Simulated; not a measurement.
**YbC2 (I4/mmm): phonon inputs changed**

Which inputs matter for the phonons of YbC2 (I4/mmm), and which break the run?

Main program and level: unnamed code; DFT PBEsol, scalar-relativistic, plane waves, PAW.

Report form: the programs' logs are mostly left out.

**1. Set-up**

Symmetry: I4/mmm, No. 139, tetragonal system. Conventional cell: a = 3.608 Å, b = 3.608 Å, c = 6.107 Å, α = 90.00°, β = 90.00°, γ = 90.00°. Nearest to Yb lie 10 C at 2.41 to 2.63 Å. C has 1 C at 1.28 Å and 5 Yb at 2.41 to 2.63 Å nearest. Farther neighbours are not listed.

**2. Linear response at the zone centre**

The cell comes from relaxations at this level that are not shown. The zone centre comes first: it holds the modes that light can see, as far as symmetry allows. No field response is asked, since the mesh shows no gap.

The input, input.yaml:

```yaml
crystal:
  lattice:
    - [-1.8041165985, 1.8041165985, 3.0536967052]
    - [1.8041165985, -1.8041165985, 3.0536967052]
    - [1.8041165985, 1.8041165985, -3.0536967052]
  atoms:
    - { symbol: Yb, position: [0.0, 0.0, 0.0] }
    - { symbol: C, position: [0.6050897789, 0.6050897789, 0.0] }
    - { symbol: C, position: [0.3949102211, 0.3949102211, 0.0] }
kpoints:
  mp_grid: { grid: [16, 16, 16] }
hamiltonian:
  xc: pbesol
scf:
  occupations: { method: methfessel_paxton, width: 0.2 }
output:
  eigenvalues: true
phonons:
  method: dfpt
```

Launch:

```sh
dft run input.yaml --threads 8 --pin off --max-ram 14336MiB --backend cpu --events-out ev --progress --plain --runs-dir out
```

The job ended after 38 s (8 threads of Intel Xeon Platinum 8375C at 2.90GHz (Ice Lake), shared host; peak memory 1.8 GiB; 4.1 min of CPU time).

This step gave:

| Item | Value |
| --- | --- |
| volume per atom | 13.25 Å³ |
| gap on the k-mesh | 0 eV |
| sum-rule residual before enforcement | 3.53e-5 eV/Å² |
| point group | 4/mmm |
| highest optical mode at the zone centre (no LO-TO term) | 1705 cm⁻¹ |
| lowest optical zone-centre mode | 276.8 cm⁻¹ |

Patterns of degenerate modes are one choice out of their space. The modes at Γ (shares of kinetic energy by element, %):

| mode | frequency (cm⁻¹) | symmetry | Yb % | C % |
| --- | --- | --- | --- | --- |
| 1 | 0.0 | acoustic | 88 | 12 |
| 2 | 0.0 | acoustic | 88 | 12 |
| 3 | 0.0 | acoustic | 88 | 12 |
| 4 | 276.8 | Eu | 12 | 88 |
| 5 | 276.8 | Eu | 12 | 88 |
| 6 | 362.6 | A2u | 12 | 88 |
| 7 | 425.1 | Eg | 0 | 100 |
| 8 | 425.1 | Eg | 0 | 100 |
| 9 | 1704.8 | A1g | 0 | 100 |

Displacements in mode 5 (276.8 cm⁻¹), the largest set to 1:
```
Yb1 -0.14  0.00  0.00
C2   1.00  0.00  0.00
C3   1.00  0.00  0.00
```

Displacements in mode 8 (425.1 cm⁻¹), the largest set to 1:
```
Yb1  0.00  0.00  0.00
C2   1.00 -0.04  0.00
C3  -1.00  0.04  0.00
```

Before it was imposed, the acoustic sum rule was missed by 3.5e-5 eV/Å². Small misses are needed for a sound result but don't prove that mesh and cutoff are converged. The lowest optical mode is real, 277 cm⁻¹.

**3. Response at finite wavevector**

Stability and thermal properties need the whole zone. Linear response on a 4×4×4 q mesh gives force constants as far as a supercell of that size would.

input.yaml: that of step 2 with these lines changed.

```diff
@@ -19 +19,10 @@
   method: dfpt
+  qmesh: [4, 4, 4]
+  temperatures: { t_max: 1000, t_step: 50 }
+  qpath:
+    path:
+      - [[0.0, 0.0, 0.0], [0.0, 0.0, 0.5], [0.25, 0.25, 0.25], [0.0, 0.5, 0.0], [0.0, 0.0, 0.0], [0.5, 0.5, -0.5], [0.33726044, 0.66273956, -0.33726044]]
+      - [[-0.33726044, 0.33726044, 0.33726044], [0.0, 0.0, 0.0]]
+      - [[0.0, 0.0, 0.5], [-0.17452089, 0.17452089, 0.5]]
+      - [[0.5, 0.5, -0.17452089], [0.5, 0.5, -0.5]]
+    npoints: 10
```

It took 16 min on 8 threads; peak memory 8.1 GiB.

Numbers from this step:

```
sum-rule residual before enforcement                       : 3.67e-5 eV/Å²
lowest frequency on the path                               : 0 cm⁻¹
highest frequency on the path or at a solved wavevector    : 1705 cm⁻¹
mean frequency                                             : 410.8 cm⁻¹
Debye temperature (second moment)                          : 1155 K
logarithmic mean frequency                                 : 261.5 cm⁻¹
lowest mode on the q mesh (acoustic modes at Γ apart)      : 32.77 cm⁻¹
zero-point energy per atom                                 : 76.4 meV
heat capacity at 300 K                                     : 19.27 J/(mol atoms K)
vibrational entropy at 300 K                               : 23.90 J/(mol atoms K)
edges of the widest gap between branches, on path and mesh : 425.1, 1675 cm⁻¹
```

Frequencies (cm⁻¹) solved at each irreducible wavevector; negative means imaginary. Frequencies by wavevector, by row:

| q in reciprocal lattice units | star | mode 1 | mode 2 | mode 3 | mode 4 | mode 5 | mode 6 | mode 7 | mode 8 | mode 9 |
| --- | --- | --- | --- | --- | --- | --- | --- | --- | --- | --- |
| 0 0 0 | 1 | 0 | 0 | 0 | 276.8 | 276.8 | 362.6 | 425.1 | 425.1 | 1705 |
| 0 0 0.25 | 4 | 32.8 | 71.7 | 103.2 | 291.8 | 345.6 | 351.4 | 376.2 | 422.2 | 1690 |
| 0 0 -0.5 | 2 | 60.8 | 98.8 | 110.6 | 283 | 298.1 | 358 | 358.8 | 420.3 | 1685 |
| 0 0.25 0 | 8 | 63.8 | 85.3 | 87.6 | 290.3 | 320.1 | 363.4 | 399 | 405.8 | 1690 |
| 0 0.25 0.25 | 16 | 95.9 | 97.8 | 112.4 | 306.3 | 316.1 | 360.1 | 364.3 | 402.7 | 1682 |
| 0 -0.5 0 | 4 | 87.1 | 119.3 | 126.4 | 317.8 | 348.1 | 359.4 | 372.7 | 374.7 | 1682 |
| 0 -0.5 0.25 | 8 | 76.8 | 104.6 | 124.5 | 289.1 | 336.2 | 364 | 375.2 | 384.1 | 1682 |
| 0.25 0.25 0.25 | 2 | 100.3 | 100.3 | 122.2 | 295.7 | 295.7 | 374.9 | 392.6 | 392.6 | 1675 |
| 0.25 0.25 -0.25 | 2 | 36.8 | 36.8 | 125.5 | 276.6 | 276.6 | 372.1 | 378.7 | 378.7 | 1689 |
| 0.25 -0.5 -0.5 | 8 | 78.4 | 98.1 | 110.2 | 298.8 | 308.7 | 337.3 | 352.1 | 361.6 | 1691 |
| 0.25 -0.25 0.25 | 4 | 48.2 | 88 | 119.8 | 313 | 340 | 359.1 | 363.2 | 383.9 | 1688 |
| 0.25 -0.25 -0.5 | 4 | 71 | 92.4 | 108.2 | 277.8 | 329.7 | 338.8 | 339.9 | 375.1 | 1691 |
| -0.5 -0.5 -0.5 | 1 | 68.2 | 68.2 | 91.2 | 271.1 | 271.1 | 315.7 | 315.7 | 349.4 | 1701 |

Symmetry leaves 13 wavevectors to solve. The lowest mode among them, the acoustic zeros apart, lies at q = (0, 0, 0.25) and is real, 32.8 cm⁻¹.

**4. Test: Raman by displacements**

The change under test: Raman by displacements. Against the base run the input also has a cap on SCF iterations.

input.yaml, the sections that differ from step 3:

```yaml
scf:
  occupations: { method: methfessel_paxton, width: 0.2 }
  max_iter: 70
phonons:
  method: fd
  supercell: [1, 1, 1]
  raman: true
# crystal, kpoints, hamiltonian, output: as in step 3
```

The job ended after 0.02 s (8 threads; peak memory 0.043 GiB).

The program refused the input before any cycle.

The program's message: “Error: invalid value for `phonons.raman`: set with method: fd — Raman tensors are formed of the response to a field inside a basis, which finite displacements do not solve; remove raman or use method: …”

The fault put into the input: Raman tensors asked of finite displacements.

**5. Test: shifted k mesh**

The change under test: shifted k mesh. A shifted mesh samples other points and can lower the symmetry. Against the base run the input also has a 2×2×2 q mesh.

input.yaml, the sections that differ from step 4:

```yaml
kpoints:
  mp_grid: { grid: [16, 16, 16], shift: [0.5, 0.5, 0.5] }
scf:
  occupations: { method: methfessel_paxton, width: 0.2 }
phonons:
  method: dfpt
  qmesh: [2, 2, 2]
  temperatures: { t_max: 1000, t_step: 50 }
  qpath:
    path:
      - [[0.0, 0.0, 0.0], [0.0, 0.0, 0.5], [0.25, 0.25, 0.25], [0.0, 0.5, 0.0], [0.0, 0.0, 0.0], [0.5, 0.5, -0.5], [0.33726044, 0.66273956, -0.33726044]]
      - [[-0.33726044, 0.33726044, 0.33726044], [0.0, 0.0, 0.0]]
      - [[0.0, 0.0, 0.5], [-0.17452089, 0.17452089, 0.5]]
      - [[0.5, 0.5, -0.17452089], [0.5, 0.5, -0.5]]
    npoints: 10
# crystal, hamiltonian, output: as in step 4
```

Run time: 2.2 min. Hardware: 8 threads; peak memory 2.6 GiB; 16 min of CPU time.

This step gave:

```yaml
sum_rule_residual_before_enforcement: 3.84e-5 eV/Å²
lowest_frequency_on_the_path: -21.13 cm⁻¹
lowest_mode_on_the_q_mesh_acoustic_modes_at_gamma_apart: 60.79 cm⁻¹
```

Frequencies (cm⁻¹) solved at each irreducible wavevector; negative means imaginary. Frequencies by wavevector, by row:

| q in reciprocal lattice units | star | mode 1 | mode 2 | mode 3 | mode 4 | mode 5 | mode 6 | mode 7 | mode 8 | mode 9 |
| --- | --- | --- | --- | --- | --- | --- | --- | --- | --- | --- |
| 0 0 0 | 1 | 0 | 0 | 0 | 276.8 | 276.8 | 362.6 | 425.1 | 425.1 | 1705 |
| 0 0 -0.5 | 2 | 60.8 | 98.8 | 110.6 | 283.1 | 298.1 | 358 | 358.8 | 420.3 | 1685 |
| 0 -0.5 0 | 4 | 87.1 | 119.3 | 126.4 | 317.8 | 348.1 | 359.4 | 372.7 | 374.7 | 1682 |
| -0.5 -0.5 -0.5 | 1 | 68.2 | 68.2 | 91.2 | 271.1 | 271.1 | 315.7 | 315.7 | 349.4 | 1701 |

Patterns of degenerate modes are one choice out of their space. Modes at Γ, with each element's share of the kinetic energy:

| mode | frequency (cm⁻¹) | symmetry | Yb % | C % |
| --- | --- | --- | --- | --- |
| 1 | 0.0 | acoustic | 88 | 12 |
| 2 | 0.0 | acoustic | 88 | 12 |
| 3 | 0.0 | acoustic | 88 | 12 |
| 4 | 276.8 | Eu | 12 | 88 |
| 5 | 276.8 | Eu | 12 | 88 |
| 6 | 362.6 | A2u | 12 | 88 |
| 7 | 425.1 | Eg | 0 | 100 |
| 8 | 425.1 | Eg | 0 | 100 |
| 9 | 1704.7 | A1g | 0 | 100 |

With shifted k mesh the modes at Γ move by less than 0.1 cm⁻¹.

**6. Test: Fermi-Dirac smearing 0.25 eV**

The change under test: Fermi-Dirac smearing 0.25 eV. Smearing changes how the states near the Fermi level or the gap screen a displacement. Against the base run the input also has a 2×2×2 q mesh.

input.yaml: that of step 5 with these lines changed.

```diff
@@ -10,3 +10,3 @@
 kpoints:
-  mp_grid: { grid: [16, 16, 16], shift: [0.5, 0.5, 0.5] }
+  mp_grid: { grid: [16, 16, 16] }
 hamiltonian:
@@ -14,3 +14,3 @@
 scf:
-  occupations: { method: methfessel_paxton, width: 0.2 }
+  occupations: { method: fermi_dirac, width: 0.25 }
 output:
```

Elapsed: 2.3 min, on 8 threads; peak memory 2.7 GiB.

Numbers from this step:

- sum-rule residual before enforcement: 3.84e-4 eV/Å²
- lowest frequency on the path: -37.15 cm⁻¹
- highest frequency on the path or at a solved wavevector: 1710 cm⁻¹
- highest optical mode at the zone centre (no LO-TO term): 1710 cm⁻¹
- lowest optical zone-centre mode: 279.6 cm⁻¹
- lowest mode on the q mesh (acoustic modes at Γ apart): 59.68 cm⁻¹

Frequencies (cm⁻¹) solved at each irreducible wavevector; negative means imaginary. Frequencies by wavevector, by row:

| q in reciprocal lattice units | star | mode 1 | mode 2 | mode 3 | mode 4 | mode 5 | mode 6 | mode 7 | mode 8 | mode 9 |
| --- | --- | --- | --- | --- | --- | --- | --- | --- | --- | --- |
| 0 0 0 | 1 | 0 | 0 | 0 | 279.6 | 279.6 | 364.9 | 436.8 | 436.8 | 1710 |
| 0 0 -0.5 | 2 | 59.7 | 100 | 111.7 | 300.5 | 305.6 | 361.4 | 364.3 | 428 | 1687 |
| 0 -0.5 0 | 4 | 85.9 | 118.7 | 126.1 | 320.6 | 352.3 | 378.4 | 379.6 | 388.6 | 1678 |
| -0.5 -0.5 -0.5 | 1 | 70.5 | 70.5 | 88.1 | 280.2 | 280.2 | 321.3 | 321.3 | 355.8 | 1699 |

Patterns of degenerate modes are one choice out of their space. The modes at Γ (shares of kinetic energy by element, %):

| mode | frequency (cm⁻¹) | symmetry | Yb % | C % |
| --- | --- | --- | --- | --- |
| 1 | 0.0 | acoustic | 88 | 12 |
| 2 | 0.0 | acoustic | 88 | 12 |
| 3 | 0.0 | acoustic | 88 | 12 |
| 4 | 279.6 | Eu | 12 | 88 |
| 5 | 279.6 | Eu | 12 | 88 |
| 6 | 364.9 | A2u | 12 | 88 |
| 7 | 436.8 | Eg | 0 | 100 |
| 8 | 436.8 | Eg | 0 | 100 |
| 9 | 1709.9 | A1g | 0 | 100 |

With Fermi-Dirac smearing 0.25 eV the modes at Γ move by up to 11.8 cm⁻¹.

**7. Summary of results**

```
highest optical mode at the zone centre (no LO-TO term), base                         : 1705 cm⁻¹
lowest optical zone-centre mode, base                                                 : 277 cm⁻¹
highest optical mode at the zone centre (no LO-TO term), shifted k mesh               : 1705 cm⁻¹
lowest optical zone-centre mode, shifted k mesh                                       : 277 cm⁻¹
highest optical mode at the zone centre (no LO-TO term), Fermi-Dirac smearing 0.25 eV : 1710 cm⁻¹
lowest optical zone-centre mode, Fermi-Dirac smearing 0.25 eV                         : 280 cm⁻¹
```

What this shows: Of the tests that ran, the largest move (11.8 cm⁻¹) comes with Fermi-Dirac smearing 0.25 eV. With Raman by displacements the run was refused at the start: Raman tensors asked of finite displacements. With shifted k mesh the modes at Γ move by less than 0.1 cm⁻¹. With Fermi-Dirac smearing 0.25 eV the modes at Γ move by up to 11.8 cm⁻¹. With no gap, or one that is small against the smearing, the frequencies hang on the k mesh and the smearing, most of all near Kohn anomalies. The phonon runs are without spin polarisation, although Yb often carries a moment. The 4f shell is treated without a U, so valence and screening may be off. Spin-orbit coupling is left out, which can matter for the heavy elements here. A phonon run warned that its eigensolver left some bands unconverged in a pass. These are harmonic frequencies at zero temperature: anharmonic shifts, linewidths and thermal expansion are left out.

[Logs are printed without paths, hosts, clocks, repeated set-up lines and the standing remarks that a program may print on its own settings, such as how far it seeks lower states.]

[Hosts, paths, dates, database ids (printed as entryN), source tags and the programs' standing remarks are cut or masked in the printed files.]
